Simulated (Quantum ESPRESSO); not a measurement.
# Core-hole calculation of the Cu K edge in Cu3AsS4 (P-43m)

What does one-electron theory with a core hole give for the Cu K edge of Cu3AsS4 (P-43m)?

Method: X-ray absorption near-edge structure, plane-wave PAW PBEsol, one-electron final states by a Lanczos continued fraction, in Quantum ESPRESSO 7.5.

## (1) The structure

It takes space group P-43m (No. 215, cubic). The conventional cell has a = 5.259 Å, b = 5.259 Å, c = 5.259 Å, α = 90.00°, β = 90.00°, γ = 90.00°. Nearest to As lie 4 S at 2.30 Å. Nearest to Cu lie 4 S at 2.27 Å. S has 3 Cu at 2.27 Å and 1 As at 2.30 Å nearest. Farther neighbours and most contacts between anions are not listed.

## (2) The field without a hole

The ground state comes first: it tells whether the system has a gap, which decides how the excited electron is treated.

The PAW data sets are made with ld1.x, with reconstruction data.

The input, scf.in:

```
&control
   calculation='scf', prefix='x', pseudo_dir='../pp', outdir='tmp', tprnfor=.true.
/
&system
   ibrav=0, nat=8, ntyp=4, nbnd=38
   ecutwfc=60, ecutrho=340
   occupations='smearing', smearing='mv', degauss=0.015
/
&electrons
   conv_thr=8.0e-08, electron_maxstep=120
   mixing_beta=0.5
/
ATOMIC_SPECIES
As 1.0 As.pbesol-n-kjpaw.UPF
Cu3 1.0 Cu.pbesol-dn-kjpaw.UPF
Cu 1.0 Cu.pbesol-dn-kjpaw.UPF
S 1.0 S.pbesol-nl-kjpaw.UPF
CELL_PARAMETERS angstrom
  5.25920823 0.00000000 0.00000000
  0.00000000 5.25920823 0.00000000
  0.00000000 0.00000000 5.25920823
ATOMIC_POSITIONS crystal
As   0.00000000 0.00000000 0.00000000
Cu3  0.50000000 0.00000000 0.50000000
Cu   0.50000000 0.50000000 0.00000000
Cu   0.00000000 0.50000000 0.50000000
S    0.25267768 0.25267768 0.25267768
S    0.74732232 0.25267768 0.74732232
S    0.74732232 0.74732232 0.25267768
S    0.25267768 0.74732232 0.74732232
K_POINTS automatic
5 5 5 0 0 0
```

Command:

```bash
OMP_NUM_THREADS=1 mpirun --oversubscribe --bind-to none -np 4 pw.x -nk 4 -in scf.in > scf.out
```

The log of the run:

```text
     [... banner and references ...]
using ibrav=0 with symmetry is DISCOURAGED, use correct ibrav instead

     G-vector sticks info
     --------------------

     Using Slab Decomposition

     bravais-lattice index     =            0
     lattice parameter (alat)  =       9.9385  a.u.
     unit-cell volume          =     981.6523 (a.u.)^3
     number of atoms/cell      =            8
     number of atomic types    =            4
     number of electrons       =        62.00
     number of Kohn-Sham states=           38
     kinetic-energy cutoff     =      60.0000  Ry
     charge density cutoff     =     340.0000  Ry
     scf convergence threshold =      8.0E-08
     mixing beta               =       0.5000
     number of iterations used =            8  plain     mixing
     Exchange-correlation= SLA  PW   PSX  PSC
                           (   1   4  10   8   0   0   0)

     celldm(1)=   9.938463  celldm(2)=   0.000000  celldm(3)=   0.000000
     celldm(4)=   0.000000  celldm(5)=   0.000000  celldm(6)=   0.000000

     crystal axes: (cart. coord. in units of alat)
               a(1) = (   1.000000   0.000000   0.000000 )
               a(2) = (   0.000000   1.000000   0.000000 )
               a(3) = (   0.000000   0.000000   1.000000 )

     reciprocal axes: (cart. coord. in units 2 pi/alat)
               b(1) = (  1.000000  0.000000  0.000000 )
               b(2) = (  0.000000  1.000000  0.000000 )
               b(3) = (  0.000000  0.000000  1.000000 )

     PseudoPot. #1 for As:     Pseudo is Projector augmented-wave + core cor, Zval =  5.0

     PseudoPot. #2 for Cu:     Pseudo is Projector augmented-wave + core cor, Zval = 11.0

     PseudoPot. #3 for Cu:     Pseudo is Projector augmented-wave + core cor, Zval = 11.0

     ../pp/S.pbesol-nl-kjpaw.UPF
     Pseudo is Projector augmented-wave + core cor, Zval =  6.0
     Shape of augmentation charge: PSQ
     Using radial grid of 1151 points,  4 beta functions with:
                l(1) =   0
                l(2) =   0
                l(3) =   1
                l(4) =   1
     Q(r) pseudized with 0 coefficients

     atomic species   valence    mass     pseudopotential
     As                5.00     1.00000     As( 1.00)
     Cu3              11.00     1.00000     Cu( 1.00)
     Cu               11.00     1.00000     Cu( 1.00)
     S                 6.00     1.00000     S ( 1.00)

      8 Sym. Ops. (no inversion) found

   Cartesian axes

     site n.     atom                  positions (alat units)
         1        As     tau(   1) = (   0.0000000   0.0000000   0.0000000  )
         2        Cu3    tau(   2) = (   0.5000000   0.0000000   0.5000000  )
         3        Cu     tau(   3) = (   0.5000000   0.5000000   0.0000000  )
         4        Cu     tau(   4) = (   0.0000000   0.5000000   0.5000000  )
         5        S      tau(   5) = (   0.2526777   0.2526777   0.2526777  )
         6        S      tau(   6) = (   0.7473223   0.2526777   0.7473223  )
         7        S      tau(   7) = (   0.7473223   0.7473223   0.2526777  )
         8        S      tau(   8) = (   0.2526777   0.7473223   0.7473223  )

     number of k points=    18  Marzari-Vanderbilt smearing, width (Ry)=  0.0150
                       cart. coord. in units 2pi/alat
        k(    1) = (   0.0000000   0.0000000   0.0000000), wk =   0.0160000
        k(    2) = (   0.0000000   0.0000000   0.2000000), wk =   0.0640000
        k(    3) = (   0.0000000   0.0000000   0.4000000), wk =   0.0640000
        k(    4) = (   0.0000000   0.2000000   0.2000000), wk =   0.1280000
        k(    5) = (   0.0000000   0.2000000   0.4000000), wk =   0.1280000
[...]
k(   16) = (   0.4000000   0.0000000   0.4000000), wk =   0.0640000
        k(   17) = (  -0.2000000   0.4000000   0.2000000), wk =   0.1280000
        k(   18) = (   0.4000000   0.2000000   0.4000000), wk =   0.1280000

     Dense  grid:   103959 G-vectors     FFT dimensions: (  60,  60,  60)

     Smooth grid:    61565 G-vectors     FFT dimensions: (  50,  50,  50)

     Initial potential from superposition of free atoms

     starting charge      61.9990, renormalised to      62.0000
     Starting wfcs are   47 randomized atomic wfcs
     Checking if some PAW data can be deallocated...

     per-process dynamical memory:   106.4 Mb

     Self-consistent Calculation

     iteration #  1     ecut=    60.00 Ry     beta= 0.50
     Davidson diagonalization with overlap
     ethr =  1.00E-02,  avg # of iterations =  4.5

     Threshold (ethr) on eigenvalues was too large:
     Diagonalizing with lowered threshold

     Davidson diagonalization with overlap
     ethr =  3.84E-04,  avg # of iterations =  4.1

     total energy              =   -1064.06226411 Ry
     estimated scf accuracy    <       0.24046511 Ry

     iteration #  2     ecut=    60.00 Ry     beta= 0.50
     Davidson diagonalization with overlap
     ethr =  3.88E-04,  avg # of iterations =  4.7

     total energy              =   -1064.11390324 Ry
     estimated scf accuracy    <       0.07124014 Ry

     iteration #  3     ecut=    60.00 Ry     beta= 0.50
     Davidson diagonalization with overlap
     ethr =  1.15E-04,  avg # of iterations =  3.1

     total energy              =   -1064.12593185 Ry
     estimated scf accuracy    <       0.00849227 Ry

     iteration #  4     ecut=    60.00 Ry     beta= 0.50
     Davidson diagonalization with overlap
     ethr =  1.37E-05,  avg # of iterations =  6.2

     total energy              =   -1064.12558375 Ry
     estimated scf accuracy    <       0.01561886 Ry

     iteration #  5     ecut=    60.00 Ry     beta= 0.50
[...]
total energy              =   -1064.12792881 Ry
     estimated scf accuracy    <       0.00039288 Ry

[...]
total energy              =   -1064.12796973 Ry
[...]
total energy              =   -1064.12797715 Ry
[...]
total energy              =   -1064.12798113 Ry
[...]
iteration #  9     ecut=    60.00 Ry     beta= 0.50
     Davidson diagonalization with overlap
     ethr =  1.43E-09,  avg # of iterations =  4.9

     total energy              =   -1064.12798170 Ry
     estimated scf accuracy    <       0.00000169 Ry

     iteration # 10     ecut=    60.00 Ry     beta= 0.50
     Davidson diagonalization with overlap
     ethr =  1.43E-09,  avg # of iterations =  1.8

     total energy              =   -1064.12798168 Ry
     estimated scf accuracy    <       0.00000031 Ry

     iteration # 11     ecut=    60.00 Ry     beta= 0.50
     Davidson diagonalization with overlap
     ethr =  4.92E-10,  avg # of iterations =  2.0

     End of self-consistent calculation

          k = 0.0000 0.0000 0.0000 (  7809 PWs)   bands (ev):

    -8.3392  -5.9716  -5.9716  -5.9716  -3.5636   1.3485   1.3485   1.9378
     1.9378   1.9378   3.1280   3.1280   3.1280   3.3765   3.3765   3.3765
     3.7588   4.8606   4.8607   5.0305   5.0306   5.0306   5.1352   5.1353
     5.1431   5.6283   5.6283   5.6284   7.1123   7.4808   7.4809   7.4809
     8.7472   8.7472   8.7472  10.2328  11.1407  11.1407

     [... bands of 17 further k-points ...]

     the Fermi energy is     7.3265 ev

!    total energy              =   -1064.12798173 Ry
     total all-electron energy =    -17629.346976 Ry
     estimated scf accuracy    <       0.00000001 Ry
     smearing contrib. (-TS)   =       0.00208314 Ry
     internal energy E=F+TS    =   -1064.13006487 Ry

     The total energy is F=E-TS. E is the sum of the following terms:
     one-electron contribution =    -179.27645295 Ry
     hartree contribution      =     149.65404116 Ry
     xc contribution           =    -164.02755199 Ry
     ewald contribution        =    -275.32834150 Ry
     one-center paw contrib.   =    -595.15175960 Ry

     convergence has been achieved in  11 iterations

     Forces acting on atoms (cartesian axes, Ry/au):

     atom    1 type  1   force =     0.00000000    0.00000000    0.00000000
     atom    2 type  2   force =     0.00000000    0.00000000    0.00000000
     atom    3 type  3   force =     0.00000000    0.00000000    0.00000000
     atom    4 type  3   force =     0.00000000    0.00000000    0.00000000
     atom    5 type  4   force =     0.00621261    0.00621675    0.00621261
     atom    6 type  4   force =    -0.00621261    0.00621675   -0.00621261
     atom    7 type  4   force =    -0.00621261   -0.00621675    0.00621261
     atom    8 type  4   force =     0.00621261   -0.00621675   -0.00621261

     Total force =     0.021526     Total SCF correction =     0.000209

     XML data file, charge density, pseudopotentials, collected wavefunctions

=------------------------------------------------------------------------------=
   JOB DONE.
=------------------------------------------------------------------------------=
```

It took 45 s on 4 MPI ranks of Arm Neoverse V1, shared host; peak memory 0.24 GiB.

Absorbing atoms carry a label of their own (element plus a letter or digit), as the spectrum program needs them as separate species.

The mesh shows no gap, so the system is treated as a metal and the core electron is put at the Fermi level (neutral cell).

## (3) Spectrum without a core hole, Cu atom 2

Without a hole the spectrum is the empty density of states of the right symmetry on the absorber, weighted by matrix elements. It needs only the small cell and serves as the baseline.

The absorber has 4 S at 2.27 Å (tetrahedral, site symmetry -42m).

The input, xspectra.in:

```
&input_xspectra
   calculation='xanes_dipole', edge='K'
   prefix='x', outdir='tmp', xiabs=2, xe0=7.3265
   xonly_plot=.false., x_save_file='xanes.sav'
   xniter=3000, xcheck_conv=20, xerror=0.005
   xcoordcrys=.false., xepsilon(1)=1, xepsilon(2)=0, xepsilon(3)=0
/
&plot
   xnepoint=413, xemin=-10, xemax=45, terminator=.true., cut_occ_states=.true.
   xgamma=0.4
/
&pseudos
   filecore='../Cu.wfc'
/
&cut_occ
   cut_desmooth=0.1, cut_stepl=0.05, cut_stepu=0.05, cut_ierror=1e-5
/
5 5 5 0 0 0
```

Command:

```bash
OMP_NUM_THREADS=1 mpirun --oversubscribe --bind-to none -np 4 xspectra.x -nk 4 -in xspectra.in > xspectra.out
```

The log of the run:

```text
     [... banner and references ...]
Reading input_file

     calculation: xanes_dipole

     xepsilon  [cartesian coordinates]:   1.000000   0.000000   0.000000

     xonly_plot: FALSE
        => complete calculation: Lanczos + spectrum plot

     filecore (core-wavefunction file): ../Cu.wfc

     main plot parameters:
        cut_occ_states: TRUE
        gamma_mode:  constant
        -> using xgamma [eV]:  0.40
        xemin [eV]: -10.00
        xemax [eV]:  45.00
        xnepoint:  413
        xe0 [eV]:   7.326500 (energy zero read in input file)

[...]
Results of STEP 1 successfully written in x_save_file
     x_save_file name:
     ->  xanes.sav
     x_save_file version:  2

     ... End STEP 1 ...

     ... Begin STEP 2 ...

     The spectrum is calculated using the following parameters:
        xe0 [eV]:    7.3265
        the occupied states are elimintate from the spectrum
        xemin [eV]: -10.00
        xemax [eV]:  45.00
        xnepoint:  413
        constant broadening parameter [eV]:    0.400
        Core level energy [eV]:  -8979.
         (from electron binding energy of neutral atoms in X-ray data booklet)

     Cross-section successfully written in xanes.dat

     ... End STEP 2 ...

                                END JOB XSpectra
```

The job ended after 3.7 min (4 MPI ranks; peak memory 0.18 GiB; 15 min of CPU time).

The core hole lives too briefly for so narrow a line (tabulated full width 1.6 eV). The run keeps xgamma small, and the tables are broadened afterwards: Lorentzian half width 0.78 eV up to 4 eV, rising linearly to 1.75 eV at 25 eV (not a setting of the program: the run's 0.4 eV curve was folded afterwards with a further Lorentzian).

The Cu K spectrum, Cu atom 2, no core hole (energy from the energy zero of the input (xe0, at the border of filled and empty states); intensity scaled to a mean of 1 over the first 20 eV; folded afterwards to Lorentzian half width 0.78 eV up to 4 eV, rising linearly to 1.75 eV at 25 eV; the points at xe0, where the cut of filled states can leave a spike, are interpolated):

| E (eV) | intensity |
| --- | --- |
| -2.0 | 0.07 |
| -1.5 | 0.08 |
| -1.0 | 0.09 |
| -0.5 | 0.11 |
| 0.0 | 0.13 |
| 0.5 | 0.16 |
| 1.0 | 0.18 |
| 1.5 | 0.23 |
| 2.0 | 0.27 |
| 2.5 | 0.31 |
| 3.0 | 0.34 |
| 3.5 | 0.39 |
| 4.0 | 0.51 |
| 4.5 | 0.67 |
| 5.0 | 0.82 |
| 5.5 | 0.90 |
| 6.0 | 0.96 |
| 6.5 | 1.05 |
| 7.0 | 1.14 |
| 7.5 | 1.20 |
| 8.0 | 1.21 |
| 8.5 | 1.19 |
| 9.0 | 1.15 |
| 9.5 | 1.10 |
| 10.0 | 1.08 |
| 10.5 | 1.11 |
| 11.0 | 1.15 |
| 11.5 | 1.16 |
| 12.0 | 1.16 |
| 12.5 | 1.18 |
| 13.0 | 1.21 |
| 13.5 | 1.23 |
| 14.0 | 1.25 |
| 14.5 | 1.29 |
| 15.0 | 1.31 |
| 15.5 | 1.33 |
| 16.0 | 1.34 |
| 16.5 | 1.35 |
| 17.0 | 1.34 |
| 17.5 | 1.35 |
| 18.0 | 1.38 |
| 18.5 | 1.41 |
| 19.0 | 1.44 |
| 19.5 | 1.46 |
| 20.0 | 1.47 |
| 20.5 | 1.48 |
| 21.0 | 1.48 |
| 21.5 | 1.48 |
| 22.0 | 1.47 |
| 22.5 | 1.44 |
| 23.0 | 1.41 |
| 23.5 | 1.39 |
| 24.0 | 1.38 |
| 24.5 | 1.38 |
| 25.0 | 1.38 |
| 25.5 | 1.38 |
| 26.0 | 1.37 |
| 26.5 | 1.37 |
| 27.0 | 1.38 |
| 27.5 | 1.40 |
| 28.0 | 1.42 |
| 28.5 | 1.45 |
| 29.0 | 1.48 |
| 29.5 | 1.52 |
| 30.0 | 1.57 |
| 30.5 | 1.63 |
| 31.0 | 1.68 |
| 31.5 | 1.71 |
| 32.0 | 1.72 |

Main maxima below 30 eV (height): 7.9 eV (1.21) and 21.4 eV (1.48). A K edge sees empty p states on the absorber.

## (4) Supercell without a hole, the energy reference

The photon energy needs a difference of total energies, so the cell and mesh of the coming hole run are first run without a hole.

The input, scf.in:

```
&control
   calculation='scf', prefix='x', pseudo_dir='../pp', outdir='tmp', tprnfor=.true.
/
&system
   ibrav=0, nat=16, ntyp=3, nbnd=76
   ecutwfc=60, ecutrho=340
   occupations='smearing', smearing='mv', degauss=0.015
/
&electrons
   conv_thr=1.6e-07, electron_maxstep=120
   mixing_beta=0.5
/
ATOMIC_SPECIES
As 1.0 As.pbesol-n-kjpaw.UPF
Cu 1.0 Cu.pbesol-dn-kjpaw.UPF
S 1.0 S.pbesol-nl-kjpaw.UPF
CELL_PARAMETERS angstrom
  5.25920823 0.00000000 5.25920823
  0.00000000 5.25920823 5.25920823
  -5.25920823 0.00000000 5.25920823
ATOMIC_POSITIONS crystal
As   0.00000000 0.00000000 0.00000000
As   0.50000000 0.00000000 0.50000000
Cu   0.50000000 0.00000000 0.00000000
Cu   0.00000000 0.00000000 0.50000000
Cu   0.00000000 0.50000000 0.50000000
Cu   0.50000000 0.50000000 0.00000000
Cu   0.00000000 0.50000000 0.00000000
Cu   0.50000000 0.50000000 0.50000000
S    0.12633884 0.25267768 0.87366116
S    0.62633884 0.25267768 0.37366116
S    0.62098348 0.25267768 0.87366116
S    0.12098348 0.25267768 0.37366116
S    0.12633884 0.74732232 0.37901652
S    0.62633884 0.74732232 0.87901652
S    0.12633884 0.74732232 0.87366116
S    0.62633884 0.74732232 0.37366116
K_POINTS automatic
5 5 5 0 0 0
```

Command:

```bash
OMP_NUM_THREADS=1 mpirun --oversubscribe --bind-to none -np 4 pw.x -nk 4 -in scf.in > scf.out
```

The log of the run:

```text
     [... banner and references ...]
[banner, memory and clock lines left out]
Found identity + ( -0.5000  0.0000 -0.5000) symmetry
     This is a supercell, fractional translations are disabled
     using ibrav=0 with symmetry is DISCOURAGED, use correct ibrav instead

     G-vector sticks info

     bravais-lattice index     =            0
     lattice parameter (alat)  =      14.0551  a.u.
     unit-cell volume          =    1963.3047 (a.u.)^3
[...]
atom    1 type  1   force =    -0.00000000    0.00000000    0.00000000
     atom    2 type  1   force =    -0.00000000   -0.00000000   -0.00000000
     atom    3 type  2   force =     0.00000000   -0.00004951    0.00000000
[...]
atom   15 type  3   force =     0.00699502   -0.00699502   -0.00699502
     atom   16 type  3   force =     0.00699776   -0.00699776   -0.00699776

     Total force =     0.034275     Total SCF correction =     0.000281

     XML data file, charge density, pseudopotentials, collected wavefunctions
[key lines of the parts left out:]
!    total energy              =   -2128.25583787 Ry
the Fermi energy is     7.3194 ev
convergence has been achieved in  10 iterations
```

Elapsed: 2.4 min, on 4 MPI ranks; peak memory 0.48 GiB; 9.5 min of CPU time.

Reference energy: -479718.968 eV with the cores included.

(Part 1 of 4 ends here.)

[Banner, clock and machine lines of the logs are left out without a mark of their own.]

[Logs are printed without paths, hosts, clocks, repeated set-up lines and the standing remarks that a program may print on its own settings, such as how far it seeks lower states.]

[Hosts, paths, dates, database ids (printed as entryN), source tags and the programs' standing remarks are cut or masked in the printed files.]

[Lists of maxima count a maximum above −3 eV only where it reaches 4 % of the highest in the window and stands out from its surroundings by 2 % of it (1.5 % where it reaches 55 %); shoulders and weaker maxima are passed over, and of the rest the first, up to two pre-edge ones and the few strongest are named.]
